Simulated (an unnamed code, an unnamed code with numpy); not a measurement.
# Strain and the band edges of SnO2, part 2 of 2

Wanted: volume and shear deformation potentials of SnO2, with elastic constants from the same runs. The cell was relaxed beforehand at this level; its volume lies 0.1 % over that of the starting entry.

unnamed code; DFT PBEsol, scalar-relativistic, plane waves, PAW; PAW set soft_1.

So far. Step 5 (Strained cell: uniform, -0.5 %): The pressure is 2.83 GPa.

### Step 9. Strained cell: along y, -0.5 %

The same strain reversed: the difference of the two runs gives the linear term.

The cell differs from the one that the last finished run ended in (b 5.779 → 5.721 Å).

input.yaml

```yaml
crystal:
  lattice:
    - [4.7425310751, 0.0, 0.0]
    - [0.0, 5.7212638419, 0.0]
    - [0.0, 0.0, 5.2474475284]
  atoms:
    - { symbol: Sn, position: [0.5, 0.6664279373, 0.75] }
    - { symbol: Sn, position: [0.0, 0.8335720627, 0.25] }
    - { symbol: Sn, position: [0.5, 0.3335720627, 0.25] }
    - { symbol: Sn, position: [0.0, 0.1664279373, 0.75] }
    - { symbol: O, position: [0.7308642067, 0.6055684364, 0.0777189199] }
    - { symbol: O, position: [0.2308642067, 0.8944315636, 0.9222810801] }
    - { symbol: O, position: [0.7691357933, 0.8944315636, 0.5777189199] }
    - { symbol: O, position: [0.2691357933, 0.6055684364, 0.4222810801] }
    - { symbol: O, position: [0.7308642067, 0.3944315636, 0.5777189199] }
    - { symbol: O, position: [0.2308642067, 0.1055684364, 0.4222810801] }
    - { symbol: O, position: [0.7691357933, 0.1055684364, 0.0777189199] }
    - { symbol: O, position: [0.2691357933, 0.3944315636, 0.9222810801] }
kpoints:
  mp_grid: { grid: [4, 4, 4] }
hamiltonian:
  xc: pbesol
  pseudopotentials: { kind: paw, paw: { folder: soft_1 }, xc_functional: pbe }
scf:
  occupations: { method: gaussian, width: 0.01 }
  n_extra_bands: 11
output:
  forces: true
  stress: true
  eigenvalues: true
  eigenstates: { kpoints: [[0.0, 0.0, 0.0], [-0.389132724, 0.0, 0.0]] }
  write_potential: true
  volumetric_format: npy
basis:
  ecutwfc: 600.0
relax:
  adjacent_minimum: "off"
  f_tol: 0.002
  max_steps: 30
```

The run is started by

```
$ dft run input.yaml --threads 4 --pin off --max-ram 16384MiB --backend cpu --events-out ev --progress --plain --runs-dir out
```

Numbers of over 12 decimals in the logs are rounded to 6 here.

Log:

```text
[...]
Crystal: 12 atoms, lattice volume = 142.380 Å³
Basis set: ecut = 600 eV, 4773 PW (Γ), exchange–correlation on 80×96×90 points (8 copies of the dense FFT grid, shifted against one another)
Bands: 63, of which v1, the nominal top of the filled ones, is band 52 counted from 1 (51 counted from 0)
Symmetry: 8 space group operations
[...]
- { symbol: O, position: [0.731051, 0.604986, 0.077298] }
    - { symbol: O, position: [0.231051, 0.895014, 0.922702] }
    - { symbol: O, position: [0.768949, 0.895014, 0.577298] }
    - { symbol: O, position: [0.268949, 0.604986, 0.422702] }
    - { symbol: O, position: [0.731051, 0.395014, 0.577298] }
    - { symbol: O, position: [0.231051, 0.104986, 0.422702] }
    - { symbol: O, position: [0.768949, 0.104986, 0.077298] }
    - { symbol: O, position: [0.268949, 0.395014, 0.922702] }
[key lines of the parts left out:]
SCF converged after 5 iterations
Free energy (F): -28286.328760 eV
Fermi energy:    9.852775 eV
P = ⅓ Tr σ = 0.8771 GPa (8.771 kbar)
```

Wall time 30 s (4 threads of Arm Neoverse V1, shared host); peak memory 0.94 GiB.

From the run's Fermi level; bands 1 to 52 are filled. Levels at the listed points:

| k1 | k2 | k3 | band 50 (eV) | band 51 (eV) | band 52 (eV) | band 53 (eV) | band 54 (eV) | band 55 (eV) |
| --- | --- | --- | --- | --- | --- | --- | --- | --- |
| 0 | 0 | 0 | -0.8061 | -0.7773 | -0.654 | 0.654 | 5.455 | 5.539 |
| -0.3891 | 0 | 0 | -0.8303 | -0.7836 | -0.6469 | 3.05 | 4.385 | 4.504 |

### Step 10. Strained cell: along z, +0.5 %

A stretch along z gives the potentials and stresses for that axis.

The cell differs from the one that the last finished run ended in (b 5.721 → 5.750 Å, c 5.247 → 5.274 Å).

Edit input.yaml of step 9 so:

```diff
@@ -3,4 +3,4 @@
     - [4.7425310751, 0.0, 0.0]
-    - [0.0, 5.7212638419, 0.0]
-    - [0.0, 0.0, 5.2474475284]
+    - [0.0, 5.7500139114, 0.0]
+    - [0.0, 0.0, 5.273684766]
   atoms:
```

Log:

```text
[...]
Crystal: 12 atoms, lattice volume = 143.811 Å³
Basis set: ecut = 600 eV, 4833 PW (Γ), exchange–correlation on 80×96×90 points (8 copies of the dense FFT grid, shifted against one another)
Bands: 63, of which v1, the nominal top of the filled ones, is band 52 counted from 1 (51 counted from 0)
Symmetry: 8 space group operations
[...]
- { symbol: O, position: [0.730519, 0.606256, 0.077775] }
    - { symbol: O, position: [0.230519, 0.893744, 0.922225] }
    - { symbol: O, position: [0.769481, 0.893744, 0.577775] }
    - { symbol: O, position: [0.269481, 0.606256, 0.422225] }
    - { symbol: O, position: [0.730519, 0.393744, 0.577775] }
    - { symbol: O, position: [0.230519, 0.106256, 0.422225] }
    - { symbol: O, position: [0.769481, 0.106256, 0.077775] }
    - { symbol: O, position: [0.269481, 0.393744, 0.922225] }
[key lines of the parts left out:]
SCF converged after 5 iterations
Free energy (F): -28286.328207 eV
Fermi energy:    9.644820 eV
P = ⅓ Tr σ = -0.9422 GPa (-9.422 kbar)
```

It took 30 s on 4 threads; peak memory 0.94 GiB; 2 min of CPU time.

From the run's Fermi level; bands 1 to 52 are filled. Levels at the listed points:

| k1 | k2 | k3 | band 50 (eV) | band 51 (eV) | band 52 (eV) | band 53 (eV) | band 54 (eV) | band 55 (eV) |
| --- | --- | --- | --- | --- | --- | --- | --- | --- |
| 0 | 0 | 0 | -0.7442 | -0.7081 | -0.606 | 0.606 | 5.416 | 5.511 |
| -0.3891 | 0 | 0 | -0.773 | -0.7254 | -0.5823 | 3.016 | 4.356 | 4.471 |

### Step 11. Strained cell: along z, -0.5 %

The same strain reversed: the difference of the two runs gives the linear term.

The cell differs from the one that the last finished run ended in (c 5.274 → 5.221 Å).

Edit input.yaml of step 10 so:

```diff
@@ -4,3 +4,3 @@
     - [0.0, 5.7500139114, 0.0]
-    - [0.0, 0.0, 5.273684766]
+    - [0.0, 0.0, 5.2212102908]
   atoms:
```

Log:

```text
[...]
Crystal: 12 atoms, lattice volume = 142.380 Å³
Basis set: ecut = 600 eV, 4773 PW (Γ), exchange–correlation on 80×96×90 points (8 copies of the dense FFT grid, shifted against one another)
Bands: 63, of which v1, the nominal top of the filled ones, is band 52 counted from 1 (51 counted from 0)
Symmetry: 8 space group operations
[...]
- { symbol: O, position: [0.731190, 0.604898, 0.077690] }
    - { symbol: O, position: [0.231190, 0.895102, 0.922310] }
    - { symbol: O, position: [0.768810, 0.895102, 0.577690] }
    - { symbol: O, position: [0.268810, 0.604898, 0.422310] }
    - { symbol: O, position: [0.731190, 0.395102, 0.577690] }
    - { symbol: O, position: [0.231190, 0.104898, 0.422310] }
    - { symbol: O, position: [0.768810, 0.104898, 0.077690] }
    - { symbol: O, position: [0.268810, 0.395102, 0.922310] }
[key lines of the parts left out:]
SCF converged after 5 iterations
Free energy (F): -28286.328299 eV
Fermi energy:    9.854706 eV
P = ⅓ Tr σ = 0.9431 GPa (9.431 kbar)
```

The job ended after 28 s (4 threads; peak memory 0.94 GiB).

From the run's Fermi level; bands 1 to 52 are filled. Levels at the listed points:

| k1 | k2 | k3 | band 50 (eV) | band 51 (eV) | band 52 (eV) | band 53 (eV) | band 54 (eV) | band 55 (eV) |
| --- | --- | --- | --- | --- | --- | --- | --- | --- |
| 0 | 0 | 0 | -0.8335 | -0.7737 | -0.6573 | 0.6573 | 5.471 | 5.5 |
| -0.3891 | 0 | 0 | -0.8481 | -0.789 | -0.6627 | 3.05 | 4.384 | 4.508 |

### Step 12. Deformation potentials

Levels of different cells share no zero. Differences between bands need none; single edges are taken against the potential at the nuclei.

This step: DFT PBEsol, scalar-relativistic, plane waves, PAW; PAW set soft_1 (unnamed code with numpy post-processing).

This step gave:

| Item | Value |
| --- | --- |
| modulus for uniform scaling (Voigt) | 183.3 GPa |
| conduction volume potential | -8.465 eV, from the electrostatic potential at the nuclei |
| valence volume potential | 2.424 eV, from the electrostatic potential at the nuclei |
| longitudinal constants | 252.7, 266.6, 307.1 GPa, along x, y and z of the run's Cartesian frame, ions relaxed |
| effective acoustic potentials | 8.47, 2.66 eV, electrons and holes, as the scattering model takes them: the volume part, with a shear part where a uniaxial potential or b and d were obtained; below cubic symmetry the r.m.s. over the strain directions that were run, each counted once |
| bulk modulus | 182.7 GPa |
| volume deformation potential of the gap | -10.89 eV, dE_gap/dlnV |
| pressure coefficient of the gap | 59 meV/GPa |

Central differences at +-0.005; hydro per unit volume strain; mean over a degenerate set; potential at the nuclei: smooth potential under a Gaussian of 0.2 Å, mean over atoms; neither reference gives absolute potentials. Deformation, by row:

| strain | band | point | kx (Å⁻¹) | ky (Å⁻¹) | kz (Å⁻¹) | dE/d(strain), from the electrostatic potential at the nuclei (eV) | the same from the deepest semicore band (eV) | lowest branch less the mean (eV) | highest branch less the mean (eV) |
| --- | --- | --- | --- | --- | --- | --- | --- | --- | --- |
| hydro | conduction | Γ | 0 | 0 | 0 | -8.465 | - | - | - |
| hydro | valence | Γ-X 0.78 | -0.516 | 0 | 0 | 2.424 | - | - | - |
| xx | conduction | Γ | 0 | 0 | 0 | -8.355 | - | - | - |
| xx | valence | Γ-X 0.78 | -0.516 | 0 | 0 | 1.687 | - | - | - |
| yy | conduction | Γ | 0 | 0 | 0 | -7.797 | - | - | - |
| yy | valence | Γ-X 0.78 | -0.516 | 0 | 0 | 1.616 | - | - | - |
| zz | conduction | Γ | 0 | 0 | 0 | -9.203 | - | - | - |
| zz | valence | Γ-X 0.78 | -0.516 | 0 | 0 | 3.972 | - | - | - |

One per cent more volume, by uniform scaling, moves the gap of 1.25 eV by -109 meV.

### Step 13. Summary of results

* modulus for uniform scaling (Voigt): 183.3 GPa
* conduction volume potential: -8.465 eV, from the electrostatic potential at the nuclei
* valence volume potential: 2.424 eV, from the electrostatic potential at the nuclei
* longitudinal constants: 252.7, 266.6, 307.1 GPa, along x, y and z of the run's Cartesian frame, ions relaxed
* effective acoustic potentials: 8.47, 2.66 eV, electrons and holes, as the scattering model takes them: the volume part, with a shear part where a uniaxial potential or b and d were obtained; below cubic symmetry the r.m.s. over the strain directions that were run, each counted once
* bulk modulus: 182.7 GPa
* volume deformation potential of the gap: -10.89 eV, dE_gap/dlnV
* pressure coefficient of the gap: 59 meV/GPa

**Reading.** The gap changes by -10.89 eV per unit of uniform volume strain, and by 59 meV per GPa of hydrostatic pressure. Uniform shrinking of the cell opens the gap. Differences between bands need no reference. Shifts of a single edge depend on the reference, and the one used here is not absolute. Spin–orbit coupling is left out, which can shift and split bands of the heavier elements. A valley off the symmetry points is so flat that its masses mean little at room temperature. Principal masses come from a fit over all directions and scatter against single directions by up to about 15 % where the bands are not parabolic. The PAW files were made for PBE, whichever functional acts on the valence electrons.

[Launcher and loader lines and one remark on files are left out of these logs.]

[Logs are printed without paths, hosts, clocks, repeated set-up lines and the standing remarks that a program may print on its own settings, such as how far it seeks lower states.]

[Hosts, paths, dates, database ids (printed as entryN), source tags and the programs' standing remarks are cut or masked in the printed files.]
